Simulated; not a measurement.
# Monolayer ZrBr: surface electronic structure, part 4 of 4

Wanted: the bands by layer, the work function or ionisation potential, and valence spectra of monolayer ZrBr.

DFT, PBEsol, plane-wave PAW, default files, scalar-relativistic (the session's first sound run).

So far, work function, upper face (eV): step 3 (relaxation, PBEsol) 3.56; step 4 (layer-resolved bands, DOS and potential, PBEsol) 3.56; step 5 (with spin–orbit coupling, PBEsol spin-orbit) 3.55.

### Step 6. Before relaxation (continued)

From the Fermi level. The planar mean, electrostatic potential by z:

| z (Å) | planar mean, electrostatic potential (eV) |
| --- | --- |
| 0.0 | 3.60 |
| 0.5 | 3.61 |
| 1.0 | 3.61 |
| 1.5 | 3.61 |
| 2.0 | 3.61 |
| 2.5 | 3.60 |
| 3.0 | 3.60 |
| 3.5 | 3.60 |
| 4.0 | 3.60 |
| 4.5 | 3.60 |
| 5.0 | 3.59 |
| 5.5 | 3.52 |
| 6.0 | 3.19 |
| 6.5 | 1.53 |
| 7.0 | -6.50 |
| 7.5 | -12.6 |
| 8.0 | -8.13 |
| 8.5 | -4.27 |
| 9.0 | -11.9 |
| 9.5 | -14.5 |
| 10.0 | -6.55 |
| 10.5 | -0.984 |
| 11.0 | -4.65 |
| 11.5 | -13.4 |
| 12.0 | -13.3 |
| 12.5 | -5.41 |
| 13.0 | -6.51 |
| 13.5 | -12.6 |
| 14.0 | -8.50 |
| 14.5 | 0.790 |
| 15.0 | 3.02 |
| 15.5 | 3.49 |
| 16.0 | 3.58 |
| 16.5 | 3.60 |
| 17.0 | 3.60 |
| 17.5 | 3.60 |
| 18.0 | 3.60 |
| 18.5 | 3.60 |
| 19.0 | 3.61 |
| 19.5 | 3.61 |
| 20.0 | 3.61 |
| 20.5 | 3.61 |

Spectra as before, but with a recipe of its own (widths, and in some runs the light), which changes peak heights and what is resolved: Gaussian 0.15 eV, Lorentzian 0.1 eV plus 0.05 times the binding energy, linear light, analyser at 0°, emission 0° from the normal, Fermi edge at 300 K; some photon energies differ too.

Levels are drawn here with a half width of 0.08 eV, so heights of A(k,E) don't compare between steps with other widths.

The two runs compared:

| quantity | this run | base run | difference |
| --- | --- | --- | --- |
| work function, upper face (eV) | 3.605 | 3.5579 | 0.0471 |
| work function, lower face (eV) | 3.605 | 3.5579 | 0.0471 |
| DOS at the Fermi level (states/eV/cell) | 0.8558 | 0.801 | 0.0548 |

One result that differs is the work function, upper face, 3.60 eV against 3.56 eV.

### Step 7. Other settings

This step: DFT, PBEsol, plane-wave PAW, default files, scalar-relativistic; changed: basis.xc_grid = 2, hamiltonian.pseudopotentials = {"kind": "nc", "accuracy": "standard"}, basis.ecutwfc = "250 eV".

Other settings are tried.

The input, input.yaml:

```yaml
crystal:
  lattice:
    - [3.5312090017, 2.0e-10, 0.0]
    - [1.753472493, 3.0650891064, 0.0]
    - [0.0, 0.0, 21.1012299776]
  atoms:
    - { symbol: Br, position: [0.7797404019, 0.7797404019, 0.6415518987] }
    - { symbol: Zr, position: [0.445805338, 0.445805338, 0.5545199399] }
    - { symbol: Zr, position: [0.111757128, 0.111757128, 0.4454800601] }
    - { symbol: Br, position: [0.7778220641, 0.7778220641, 0.3584481013] }
kpoints:
  mp_grid: { grid: [12, 12, 1] }
scf:
  occupations: { method: fermi_dirac, width: 0.05 }
  n_extra_bands: 8
hamiltonian:
  xc: pbesol
  pseudopotentials: { kind: nc, accuracy: standard }
output:
  forces: true
  write_potential: true
  volumetric_format: []
  dos:
    projected: true
    de: 0.05
    e_range: [-30, 12]
    method: { smearing: { sigma: 0.15, scheme: gaussian } }
basis:
  xc_grid: 2
  ecutwfc: "250 eV"
```

The run is started by

```sh
$ dft run input.yaml --threads 2 --pin off --max-ram 4096MiB --backend cpu --events-out ev --progress --plain --runs-dir out
```

Numbers of over 12 decimals in the logs are rounded to 6 here.

Output:

```text
Warning: basis.ecutwfc = 250 eV is below the records' recommended 897.975746 eV, and the density's cutoff is lower with it unless basis.ecutrho_ratio is high enough to keep the records' density cutoff: compare with a run at a higher cutoff
[...]
Crystal: 4 atoms, lattice volume = 228.389 Å³
Basis set: ecut = 250 eV, 2073 PW (Γ), exchange–correlation on 40×40×240 points (8 copies of the dense FFT grid, shifted against one another)
Bands: 27, of which v1, the nominal top of the filled ones, is band 19 counted from 1 (18 counted from 0)
Symmetry: 4 space group operations
[...]
k-points: 43 of 144
[...]
SCF iter   1: F=—  HF=-3591.721433 eV  |F-HF|=—  |Δ(HF+E_count)|=         —  Δρ=4.88e-2  dr2=8.24e0  ethr=3.10e-3  ⟨swp⟩=10.3  Hψ=7211  notcnv=0  defer=2
[...]
SCF iter  12: F=-3590.004470 eV  HF=-3590.004470 eV  |F-HF|=2.90e-9  |Δ(HF+E_count)|=   1.07e-7  Δρ=5.18e-7  dr2=2.15e-9  ethr=3.64e-11  ⟨swp⟩=8.7  Hψ=8207  notcnv=0
SCF 1 converged in 12 iterations: F = -3590.004470 eV  dr2 = 2.15e-9
[...]
SCF converged after 12 iterations
Free energy (F): -3590.004470 eV
[...]
Internal energy: -3589.999196 eV  (E = F + TS)
E sigma→0 (E₀):  -3590.001833 eV
Entropy (-TS):   -0.005273 eV (-1.318 meV/atom)
Fermi energy:    2.542852 eV
[...]
--- Forces (eV/Å), atoms counted from 1 ---
  atom   1  Br     0.00046497     0.00026968     0.20252145
  atom   2  Zr     0.00028990     0.00016814     0.32215797
  atom   3  Zr    -0.00028990    -0.00016814    -0.32215797
  atom   4  Br    -0.00046497    -0.00026968    -0.20252145
  max |Σ_I F_I| component: 5.55e-17 eV/Å
--- Band table (eV; the first three rows and the last of 43) ---
  k-point 0: bands = [... 15 lower, -1.1603, 0.5019, 0.8280, 2.6197, 2.6657, 3.3097, 3.3224, 3.3392, ... 4 higher]
  k-point 1: bands = [... 15 lower, -1.2147, 0.5763, 0.8487, 2.4154, 2.6707, 3.2965, 3.4194, 3.4355, ... 4 higher]
  k-point 2: bands = [... 15 lower, -1.3506, 0.6630, 0.8791, 2.0295, 2.7695, 3.2631, 3.5325, 3.6903, ... 4 higher]
  k-point 42: bands = [... 15 lower, -1.9193, 0.3354, 1.3348, 1.5222, 2.6703, 3.3430, 5.7695, 5.8060, ... 4 higher]
```

Run time: 6.2 s. Hardware: 2 threads of Arm Neoverse V2, shared host; peak memory 0.34 GiB.

Residual by cycle:

cycle, log10 residual and a bar from the least value:
```
        1        0.9 ##########################
        2        2.3 ##############################
        3        0.5 #########################
        4       -0.4 #######################
        5       -2.3 #################
        6       -3.1 ###############
        7       -3.3 ###############
        8       -3.6 ##############
        9       -3.9 #############
       10       -5.4 #########
       11       -7.9 ##
       12       -8.7
```

The run finished with changed settings (basis.xc_grid = 2, hamiltonian.pseudopotentials = {"kind": "nc", "accuracy": "standard"} and basis.ecutwfc = "250 eV"); it serves as a test.

Side by side:

| quantity | this run | sound run | difference |
| --- | --- | --- | --- |
| smearing term TS (eV) | 0.0052734 | 0.0057123 | -4.4e-4 |
| Fermi energy (eV) | 2.5429 | 2.4759 | 0.0670 |
| share of occupied states in no projected shell (of the occupied states in the window) | 0.0089 | 0.0082 | 7.0e-4 |
| DOS at the Fermi level (states/eV/cell) | 0.7489 | 0.801 | -0.0521 |
| work function, upper face (eV) | 3.6035 | 3.5579 | 0.0456 |
| work function, lower face (eV) | 3.6035 | 3.5579 | 0.0456 |

The two runs differ clearly in the work function, upper face: 3.60 eV against 3.56 eV.

### Step 8. What came out

```json
{
  "work function": "3.56 eV",
  "Zr 4d centre of the filled part above −10 eV, from the plotted curve, layer 3": "-2.37 eV"
}
```

**Reading.** The Fermi level of monolayer ZrBr lies 3.56 eV below the vacuum. At 1486.7 eV the valence spectrum has its highest listed peaks within 13 eV at 1.1 eV (Zr 4d), 1.9 eV (Zr 4d), 4.5 eV (Br 4p) and 5.4 eV (Br 4p), and the deeper Zr 4p line at 27.4 eV is higher still (without the spin–orbit splitting that a measurement shows). The shell named is the one with most of the intensity, cross sections included, not always the one with most states there. In the main run, from 1486.7 eV towards hard X-rays the Br 4s share grows by 9 points, as its cross section falls more slowly with photon energy than those of the shells it gains on. With spin-orbit coupling on, the work function stays within 0.02 eV. With the starting positions, the work function moves from 3.56 to 3.60 eV. The structure comes from a computed Materials Project entry, not from a measurement. The in-plane lattice is the parent's, not this functional's own. Small or evenly spaced maxima in the DOS and spectra can be ripples of the k-mesh.

[Logs are printed without paths, hosts, clocks, repeated set-up lines and the standing remarks that a program may print on its own settings, such as how far it seeks lower states.]

[Hosts, paths, dates, database ids (printed as entryN), source tags and the programs' standing remarks are cut or masked in the printed files.]

[Maps of the electrostatic potential energy from the program leave out the sawtooth potential of an applied field or a dipole correction, so their vacuum need not be flat; work functions include it.]
